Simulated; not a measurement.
## Charge state 0 of As_Al-Te_O in Al2O3 (R-3c)

Aim: the structure, spin and electronic states of As_Al-Te_O in Al2O3 (R-3c) with charge 0. The model is a cell of 80 host atoms with 1 Al and 1 O taken out and 1 As and 1 Te put in.

Program: an electronic-structure code. Level of theory: plane-wave PAW DFT, PBEsol; relaxation and single points of a defect supercell. Results are calculated unless marked as measured.

## (1) Starting point

The cell holds 80 atoms: 31 Al, 1 As, 47 O and 1 Te. Its edges and angles: a = 10.278 Å, b = 10.278 Å, c = 10.278 Å, α = 55.3°, β = 55.3°, γ = 55.3°. It derives from Al2O3 (space group R-3c). Nearest the centre at fractional (0.526, 0.352, 0.449): As2 at 0.93 Å, Te49 at 0.93 Å, O18 at 2.13 Å, O47 at 2.19 Å, Al53 at 2.24 Å, O20 at 2.24 Å, O26 at 2.24 Å, Al41 at 2.47 Å.

Coordinates:

```xyz
80
Lattice="4.7733 2.7559 8.6752 -4.7733 2.7559 8.6752 0.0000 -5.5117 8.6752" Properties=species:S:1:pos:R:3 pbc="T T T"
Al    0.0000    0.0000    8.4317
As    0.0000    0.0000   11.0876
Al    0.0000    0.0000    1.9253
Al    0.0000    0.0000    4.5811
O     0.9268   -1.3779    5.4220
O     1.6567    0.1137    7.5908
O    -1.6567   -0.1137    5.4220
O     0.7299    1.4916    5.4220
O    -0.7299   -1.4916    7.5908
O    -0.9268    1.3779    7.5908
Al    0.0000   -2.7559   12.7694
Al    0.0000   -2.7559   15.4252
Al    0.0000   -2.7559    6.2629
Al    0.0000   -2.7559    8.9188
O     0.9268   -4.1338    9.7597
O     1.6567   -2.6422   11.9285
O    -1.6567   -2.8696    9.7597
O     0.7299   -1.2642    9.7597
O    -0.7299   -4.2475   11.9285
O    -0.9268   -1.3779   11.9285
Al   -2.3867    1.3779   12.7694
Al   -2.3867    1.3779   15.4252
Al   -2.3867    1.3779    6.2629
Al   -2.3867    1.3779    8.9188
O    -1.4598    0.0000    9.7597
O    -0.7299    1.4916   11.9285
O    -4.0434    1.2642    9.7597
O    -1.6567    2.8696    9.7597
O    -3.1166   -0.1137   11.9285
O    -3.3135    2.7559   11.9285
Al   -2.3867   -1.3779   17.1070
Al   -2.3867   -1.3779   19.7628
Al   -2.3867   -1.3779   10.6005
Al   -2.3867   -1.3779   13.2564
O    -1.4598   -2.7559   14.0973
O    -0.7299   -1.2642   16.2661
O    -4.0434   -1.4916   14.0973
O    -1.6567    0.1137   14.0973
O    -3.1166   -2.8696   16.2661
O    -3.3135    0.0000   16.2661
Al    2.3867    1.3779   12.7694
Al    2.3867    1.3779   15.4252
Al    2.3867    1.3779    6.2629
Al    2.3867    1.3779    8.9188
O     3.3135    0.0000    9.7597
O     4.0434    1.4916   11.9285
O     0.7299    1.2642    9.7597
O     3.1166    2.8696    9.7597
Te    1.6567   -0.1137   11.9285
O     1.4598    2.7559   11.9285
Al    2.3867   -1.3779   17.1070
Al    2.3867   -1.3779   19.7628
Al    2.3867   -1.3779   10.6005
Al    2.3867   -1.3779   13.2564
O     3.3135   -2.7559   14.0973
O     4.0434   -1.2642   16.2661
O     0.7299   -1.4916   14.0973
O     3.1166    0.1137   14.0973
O     1.6567   -2.8696   16.2661
O     1.4598    0.0000   16.2661
Al    0.0000    2.7559   17.1070
Al    0.0000    2.7559   19.7628
Al    0.0000    2.7559   10.6005
Al    0.0000    2.7559   13.2564
O     0.9268    1.3779   14.0973
O     1.6567    2.8696   16.2661
O    -1.6567    2.6422   14.0973
O     0.7299    4.2475   14.0973
O    -0.7299    1.2642   16.2661
O    -0.9268    4.1338   16.2661
Al    0.0000    0.0000   21.4446
Al    0.0000    0.0000   24.1004
Al    0.0000    0.0000   14.9382
Al    0.0000    0.0000   17.5940
O     0.9268   -1.3779   18.4349
O     1.6567    0.1137   20.6037
O    -1.6567   -0.1137   18.4349
O     0.7299    1.4916   18.4349
O    -0.7299   -1.4916   20.6037
O    -0.9268    1.3779   20.6037
```

The host's dielectric constants go in as inputs: (3.29, 3.29, 3.26) for the electrons alone, (9.66, 9.66, 11.75) with the ions, from a response run on this crystal (DFPT, PBEsol) at that run's own cell.

The cell's shortest repeat is 9.5 Å.

## (2) Relaxing the atoms, PBEsol

Each atom starts 0.05 Å or so off its site in a random direction. Forces are taken at one point at (¼, ¼, ¼).

q0.relax/input.yaml

```yaml
crystal:
  lattice:
    - [2.38665266, 1.37793456, 4.33762254]
    - [-2.38665266, 1.37793456, 4.33762254]
    - [0.0, -2.75586912, 4.33762254]
  atoms:
    - { symbol: Al, position: [0.6479532, 0.6479532, 0.6479532] }
    - { symbol: Al, position: [0.8520468, 0.8520468, 0.8520468] }
    - { symbol: Al, position: [0.1479532, 0.1479532, 0.1479532] }
    - { symbol: Al, position: [0.3520468, 0.3520468, 0.3520468] }
    - { symbol: O, position: [0.44416831, 0.05583169, 0.75] }
    - { symbol: O, position: [0.94416831, 0.25, 0.55583169] }
    - { symbol: O, position: [0.05583169, 0.75, 0.44416831] }
    - { symbol: O, position: [0.75, 0.44416831, 0.05583169] }
    - { symbol: O, position: [0.25, 0.55583169, 0.94416831] }
    - { symbol: O, position: [0.55583169, 0.94416831, 0.25] }
  supercell: [2, 2, 2]
  defects:
    - { substitution: { at: 1, symbol: As } }
    - { substitution: { at: 48, symbol: Te } }
basis:
  ecutwfc: 420
  xc_grid: 2
hamiltonian:
  xc: pbesol
  pseudopotentials: { kind: paw, paw: { folder: soft_1 }, xc_functional: pbe }
kpoints:
  mp_grid: { grid: [1, 1, 1], shift: [0.25, 0.25, 0.25] }
scf:
  occupations: { method: fixed }
  max_iter: 60
output:
  forces: true
  charged_corrections:
    epsilon: [3.29, 3.29, 3.26]
    static_epsilon: [9.66, 9.66, 11.75]
    defect_position: [0.525512, 0.35197, 0.449054]
relax:
  f_tol: 0.02
  max_steps: 80
  random_displacement: { amplitude: 0.05, seed: 1189 }
checkpoint:
  write: "../q0.relax.run"
  compress: false
  write_wavefunctions: true
  write_every: 100000
```

Started as:

```
> dft run input.yaml --threads 4 --pin off --max-ram 7536MiB --backend cpu --events-out ev --progress --plain --runs-dir out
```

Numbers of over 12 decimals in the logs are rounded to 6 here.

What it wrote:

```text
[... repeated set-up lines and file paths are left out, and long positions are rounded to six places ...]
Engine: dft, aarch64-unknown-linux-gnu
Pseudopotentials: kind: paw
Pseudopotential: Al, paw, valence charge 3, recommended cutoff 420 eV (normal), soft_1/Al.paw
Pseudopotential: As, paw, valence charge 15, recommended cutoff 420 eV (normal), soft_1/As.paw
Pseudopotential: O, paw, valence charge 6, recommended cutoff 420 eV (normal), soft_1/O.paw
Pseudopotential: Te, paw, valence charge 16, recommended cutoff 420 eV (normal), soft_1/Te.paw
Functional definition: PBEsol
  exchange = pbesol_x
  correlation = pbesol_c
Crystal: 80 atoms, lattice volume = 684.717 Å³
Basis set: ecut = 420 eV, 13355 PW (Γ), exchange–correlation on 144×144×144 points (8 copies of the dense FFT grid, shifted against one another)
Bands: 283, of which v1, the nominal top of the filled ones, is band 203 counted from 1 (202 counted from 0)
Symmetry: 1 space group operations
k-points: 1
Non-local potential: Al, projectors of the file, l = 0: 2, l = 1: 2, l = 2: 1
Non-local potential: As, projectors of the file, l = 0: 2, l = 1: 2, l = 2: 3, l = 3: 1
Non-local potential: O, projectors of the file, l = 0: 2, l = 1: 2, l = 2: 1
Non-local potential: Te, projectors of the file, l = 0: 2, l = 1: 2, l = 2: 2, l = 3: 1
PAW form: soft (Blöchl's): semilocal exchange-correlation on the pseudo side does not see the compensation charge
PAW frozen core: Al, regenerated for the run's functional, and the local potential with it (the file was generated under x = pbe(κ = 0.804, μ = 0.219515), c = pbe(β = 0.066725))
PAW frozen core: As, regenerated for the run's functional, and the local potential with it (the file was generated under x = pbe(κ = 0.804, μ = 0.219515), c = pbe(β = 0.066725))
PAW frozen core: O, regenerated for the run's functional, and the local potential with it (the file was generated under x = pbe(κ = 0.804, μ = 0.219515), c = pbe(β = 0.066725))
PAW frozen core: Te, regenerated for the run's functional, and the local potential with it (the file was generated under x = pbe(κ = 0.804, μ = 0.219515), c = pbe(β = 0.066725))
PAW one-centre angular grid: Al, 110 points (default); XC on 64 Gauss nodes
PAW one-centre angular grid: As, 590 points (default); XC on 64 Gauss nodes
PAW one-centre angular grid: O, 110 points (default); XC on 64 Gauss nodes
PAW one-centre angular grid: Te, 590 points (default); XC on 64 Gauss nodes
Initial density: superposition of atomic densities (chi_scale 0.1, normalization cell, long waves kept (reshape's long-wave potential 0.90 eV rms))
Initial wavefunctions: pseudopotential atomic-orbital guess
Functional: x = pbesol(κ = 0.804, μ = 0.123457), c = pbesol(β = 0.046)
SCF iter   1: F=—  HF=-54458.850816 eV  |F-HF|=—  |Δ(HF+E_count)|=         —  Δρ=1.11e-1  dr2=1.08e2  ethr=3.10e-3  ⟨swp⟩=8.0  Hψ=929  notcnv=0  defer=78
preconditioner: auto → Resta (q_TF=auto, 2.501 Å⁻¹)  ε∞=3.4  [insulator: Δε(μ)=1.912 eV  Ē_g=17.978 eV  n_scr=174 (ndim 8)  ℏωp=27.9 eV  f_vac=0.000  ε∞_Penn≈3.4]
SCF iter   2: F=—  HF=-54429.381204 eV  |F-HF|=—  |Δ(HF+E_count)|=    2.95e1  Δρ=4.25e-2  dr2=1.45e1  ethr=3.10e-3  ⟨swp⟩=5.0  Hψ=517  notcnv=0  defer=78
SCF iter   3: F=—  HF=-54425.220432 eV  |F-HF|=—  |Δ(HF+E_count)|=    4.16e0  Δρ=1.74e-2  dr2=1.83e0  ethr=3.10e-3  ⟨swp⟩=3.0  Hψ=451  notcnv=0  defer=78
SCF iter   4: F=—  HF=-54424.761490 eV  |F-HF|=—  |Δ(HF+E_count)|=   4.59e-1  Δρ=4.82e-3  dr2=1.15e-1  ethr=4.50e-4  ⟨swp⟩=4.0  Hψ=498  notcnv=0  defer=78
SCF iter   5: F=—  HF=-54424.760356 eV  |F-HF|=—  |Δ(HF+E_count)|=   1.13e-3  Δρ=2.49e-3  dr2=3.22e-2  ethr=2.84e-5  ⟨swp⟩=4.0  Hψ=416  notcnv=0  defer=78
SCF iter   6: F=—  HF=-54424.756853 eV  |F-HF|=—  |Δ(HF+E_count)|=   3.50e-3  Δρ=5.80e-4  dr2=1.84e-3  ethr=7.94e-6  ⟨swp⟩=4.0  Hψ=406  notcnv=0  defer=78
SCF iter   7: F=—  HF=-54424.757681 eV  |F-HF|=—  |Δ(HF+E_count)|=   8.28e-4  Δρ=1.83e-4  dr2=2.09e-4  ethr=4.54e-7  ⟨swp⟩=2.0  Hψ=431  notcnv=0  defer=78
SCF iter   8: F=—  HF=-54424.757774 eV  |F-HF|=—  |Δ(HF+E_count)|=   9.29e-5  Δρ=1.12e-4  dr2=7.27e-5  ethr=5.15e-8  ⟨swp⟩=3.0  Hψ=406  notcnv=0  defer=78
SCF iter   9: F=-54424.757770 eV  HF=-54424.757770 eV  |F-HF|=9.62e-9  |Δ(HF+E_count)|=   4.27e-6  Δρ=2.29e-5  dr2=3.28e-6  ethr=2.46e-9  ⟨swp⟩=4.0  Hψ=1085  notcnv=0
SCF 1 converged in 9 iterations: F = -54424.757770 eV  dr2 = 3.28e-6
  greatest PAW one-centre occupation: 1.001 electrons in one spin orbital (limit 2), on the Te atom at site 48 (counted from 0), in its partial waves of l = 2
relax step   1: F+E_penalty+E_count = -54424.75777001 eV  Δ(F+E_penalty+E_count) = +0.000e0 eV  max|allowed force component| = 1.923e1 eV/Å  Δτ_max = 0.0000 Å  (9 SCF iters, dr2 threshold 1.00e-5 eV, accepted)
[... the SCF cycles and remarks between the steps are left out from here to the last step ...]
relax step   2: F+E_penalty+E_count = -54434.96736354 eV  Δ(F+E_penalty+E_count) = -1.021e1 eV  max|allowed force component| = 7.202e0 eV/Å  Δτ_max = 0.1984 Å  (6 SCF iters, dr2 threshold 1.00e-4 eV, accepted)
relax step   3: F+E_penalty+E_count = -54439.97085313 eV  Δ(F+E_penalty+E_count) = -5.003e0 eV  max|allowed force component| = 4.112e0 eV/Å  Δτ_max = 0.2000 Å  (6 SCF iters, dr2 threshold 1.00e-4 eV, accepted)
relax step   4: F+E_penalty+E_count = -54441.53404478 eV  Δ(F+E_penalty+E_count) = -1.563e0 eV  max|allowed force component| = 9.071e-1 eV/Å  Δτ_max = 0.1953 Å  (6 SCF iters, dr2 threshold 1.00e-4 eV, accepted)
relax step   5: F+E_penalty+E_count = -54441.73630334 eV  Δ(F+E_penalty+E_count) = -2.023e-1 eV  max|allowed force component| = 3.884e-1 eV/Å  Δτ_max = 0.2000 Å  (6 SCF iters, dr2 threshold 5.14e-5 eV, accepted)
relax step   6: F+E_penalty+E_count = -54441.80893444 eV  Δ(F+E_penalty+E_count) = -7.263e-2 eV  max|allowed force component| = 1.550e-1 eV/Å  Δτ_max = 0.0866 Å  (6 SCF iters, dr2 threshold 9.43e-6 eV, accepted)
relax step   7: F+E_penalty+E_count = -54441.81481885 eV  Δ(F+E_penalty+E_count) = -5.884e-3 eV  max|allowed force component| = 6.356e-2 eV/Å  Δτ_max = 0.0281 Å  (6 SCF iters, dr2 threshold 3.83e-6 eV, accepted)
relax step   8: F+E_penalty+E_count = -54441.81619929 eV  Δ(F+E_penalty+E_count) = -1.380e-3 eV  max|allowed force component| = 2.589e-2 eV/Å  Δτ_max = 0.0114 Å  (6 SCF iters, dr2 threshold 6.44e-7 eV, accepted)
SCF iter   1: F=—  HF=-54441.816299 eV  |F-HF|=—  |Δ(HF+E_count)|=         —  Δρ=3.99e-4  dr2=1.17e-3  ethr=1.67e-6  ⟨swp⟩=5.0  Hψ=558  notcnv=0  defer=78
SCF iter   2: F=—  HF=-54441.816017 eV  |F-HF|=—  |Δ(HF+E_count)|=   2.81e-4  Δρ=1.70e-4  dr2=1.29e-4  ethr=2.88e-7  ⟨swp⟩=2.0  Hψ=496  notcnv=0  defer=78
SCF iter   3: F=—  HF=-54441.815967 eV  |F-HF|=—  |Δ(HF+E_count)|=   5.00e-5  Δρ=6.45e-5  dr2=2.67e-5  ethr=3.18e-8  ⟨swp⟩=2.0  Hψ=412  notcnv=0  defer=77
SCF iter   4: F=—  HF=-54441.816459 eV  |F-HF|=—  |Δ(HF+E_count)|=   4.91e-4  Δρ=2.41e-5  dr2=2.68e-6  ethr=6.58e-9  ⟨swp⟩=2.0  Hψ=411  notcnv=0  defer=76
SCF iter   5: F=—  HF=-54441.816459 eV  |F-HF|=—  |Δ(HF+E_count)|=   3.31e-7  Δρ=7.83e-6  dr2=2.94e-7  ethr=6.60e-10  ⟨swp⟩=2.0  Hψ=410  notcnv=0  defer=77
SCF iter   6: F=-54441.816459 eV  HF=-54441.816459 eV  |F-HF|=2.18e-8  |Δ(HF+E_count)|=   7.11e-8  Δρ=2.53e-6  dr2=3.27e-8  ethr=2.46e-11  ⟨swp⟩=4.0  Hψ=868  notcnv=0
SCF 9 converged in 6 iterations: F = -54441.816459 eV  dr2 = 3.27e-8
relax step   9: F+E_penalty+E_count = -54441.81645901 eV  Δ(F+E_penalty+E_count) = -2.597e-4 eV  max|allowed force component| = 1.204e-2 eV/Å  Δτ_max = 0.0046 Å  (6 SCF iters, accepted)
NSCF: frozen V_eff on 1 k-points
the band table was solved once a step of the walk had ended and its energy, with any forces and stress, was formed, with the checks that follow a solve (1425 applications of the Hamiltonian). They found nothing against the state; [...]
SCF converged after 6 iterations
Free energy (F): -54441.816459 eV
Harris-Foulkes:  -54441.816459 eV  (|F-HF|=2.18e-8)
Internal energy: -54441.816459 eV  (E = F + TS)
E sigma→0 (E₀):  -54441.816459 eV
Fermi energy:    10.583441 eV
--- Per-component energies (eV) ---
  E_band       = 210.814499
  E_kinetic    = 9220.475873
  E_local      = -19108.370052  (includes V_loc(G=0)·N_el)
  E_nonlocal   = 2461.007356
  E_hartree    = 7916.204555
  E_xc         = -4779.053825
  E_vxc        = -5489.839512  (∫ρ·V_xc dr)
  E_paw        = -28141.560998  (= ΣΔE_a)
  E_vpaw       = -2704.907506  (= ΣTr[D̂ρ^β])
  E_aug_tail   = 0.037294  (compensation charges beyond the density's cutoff)
  E_ewald      = -22014.149747
  E_core_change = 3.593084  (= ΣΔE_core)
  E_smearing   = -0.000000  (= −TS)
  E_closure    = -0.000000  (closes the sum)
  Σ components = -54441.816459   (vs F -54441.816459, Δ=0.00e0)
--- Forces (eV/Å), atoms counted from 1 ---
  atom   1  Al    -0.00625286    -0.00034659     0.00792180
  atom   2  As     0.00022491    -0.00039670     0.00752102
  [... 13 atoms left out ...]
  atom  16  O      0.00241221    -0.00294523    -0.00019435
  [... 1 atom left out ...]
  atom  18  O     -0.00058876    -0.00362753    -0.00217347
  [... 1 atom left out ...]
  atom  20  O     -0.00306651     0.00261881     0.00458157
  [... 5 atoms left out ...]
  atom  26  O     -0.00787428     0.00377175     0.00274227
  [... 14 atoms left out ...]
  atom  41  Al     0.00029652    -0.00406637    -0.00016135
  [... 5 atoms left out ...]
  atom  47  O      0.00593154     0.00609156    -0.00269503
  [... 1 atom left out ...]
  atom  49  Te     0.00602089     0.00196155     0.00089496
  [... 3 atoms left out ...]
  atom  53  Al    -0.00382429     0.00593810    -0.00029007
  atom  54  Al    -0.00179280     0.00351386    -0.00096572
  [... 26 atoms left out ...]
  max |Σ_I F_I| component: 5.71e-5 eV/Å
--- Band table (eV) ---
  k-point 0: bands = ["-25.8772", "-25.8753", "-25.7870", "-25.7516", [... 275 left out ...] "21.1068", "21.1661", "21.1958", "21.2801"]
--- Relaxed structure (9 steps of the walk, 9 accepted, 0 SCFs on fresh bases) ---
  F+E_penalty+E_count = -54441.81645901 eV   max|allowed force component| = 1.204e-2 eV/Å
  atoms:
    - { symbol: Al, position: [0.320338, 0.322918, 0.330181] }
    - { symbol: As, position: [0.368526, 0.509947, 0.410662] }
    [... 13 atoms left out ...]
    - { symbol: O, position: [0.468537, 0.116518, 0.789262] }
    [... 1 atom left out ...]
    - { symbol: O, position: [0.363328, 0.206261, 0.534447] }
    [... 1 atom left out ...]
    - { symbol: O, position: [0.255354, 0.470501, 0.650539] }
    [... 5 atoms left out ...]
    - { symbol: O, position: [0.491994, 0.659312, 0.243993] }
    [... 14 atoms left out ...]
    - { symbol: Al, position: [0.871864, 0.339275, 0.281756] }
    [... 5 atoms left out ...]
    - { symbol: O, position: [0.520064, 0.389166, 0.199664] }
    [... 1 atom left out ...]
    - { symbol: Te, position: [0.621031, 0.296001, 0.444628] }
    [... 3 atoms left out ...]
    - { symbol: Al, position: [0.554314, 0.053254, 0.586330] }
    - { symbol: Al, position: [0.688638, 0.167889, 0.690897] }
    [... 26 atoms left out ...]
```

Elapsed: 83 s, on 4 threads of Arm Neoverse V1, shared host; peak memory 1.5 GiB; 5.2 min of CPU time.

Relaxation path:

```csv
step,energy less that of the first step (eV),largest force component (eV/Å)
1,0.0000,19.2300
2,-10.2096,7.2023
3,-15.2131,4.1116
4,-16.7763,0.9071
5,-16.9785,0.3884
6,-17.0512,0.1550
7,-17.0570,0.0636
8,-17.0584,0.0259
9,-17.0587,0.0120
```

The atoms that moved most (Å, from the sites as typed, ahead of the random displacement, the mean shift of all atoms taken out):

```csv
atom,dx,dy,dz,length
As2,-0.675,0.155,0.088,0.698
O25,-0.250,-0.269,-0.396,0.539
Al41,0.155,0.404,0.174,0.467
O26,-0.069,0.334,0.168,0.380
Al53,0.005,-0.182,-0.251,0.310
Te49,-0.106,0.188,-0.124,0.248
O20,-0.100,-0.210,0.004,0.233
O47,-0.105,0.139,-0.148,0.228
```

The largest force component ends at 0.0120 eV/Å, within the tolerance of 0.02 eV/Å. The energy fell by 17.06 eV, counted from the randomly displaced start.

The atoms nearest to the centre after the run:

```csv
atom,distance (Å)
Te49,0.796
As2,1.553
O18,2.339
O47,2.397
O20,2.442
Al53,2.453
O26,2.560
O16,2.844
Al54,2.890
Al41,2.900
```

(Continued in part 2 of 2.)

[Logs are printed without paths, hosts, clocks, repeated set-up lines and the standing remarks that a program may print on its own settings, such as how far it seeks lower states.]

[Hosts, paths, dates, database ids (printed as entryN), source tags and the programs' standing remarks are cut or masked in the printed files.]

[A defect's name tells the site on which it was built; relaxed atoms can leave that site.]

[For some hosts the program warned that the k-mesh of the response run may be too coarse for force constants and the static dielectric constant; such warnings are not shown here.]
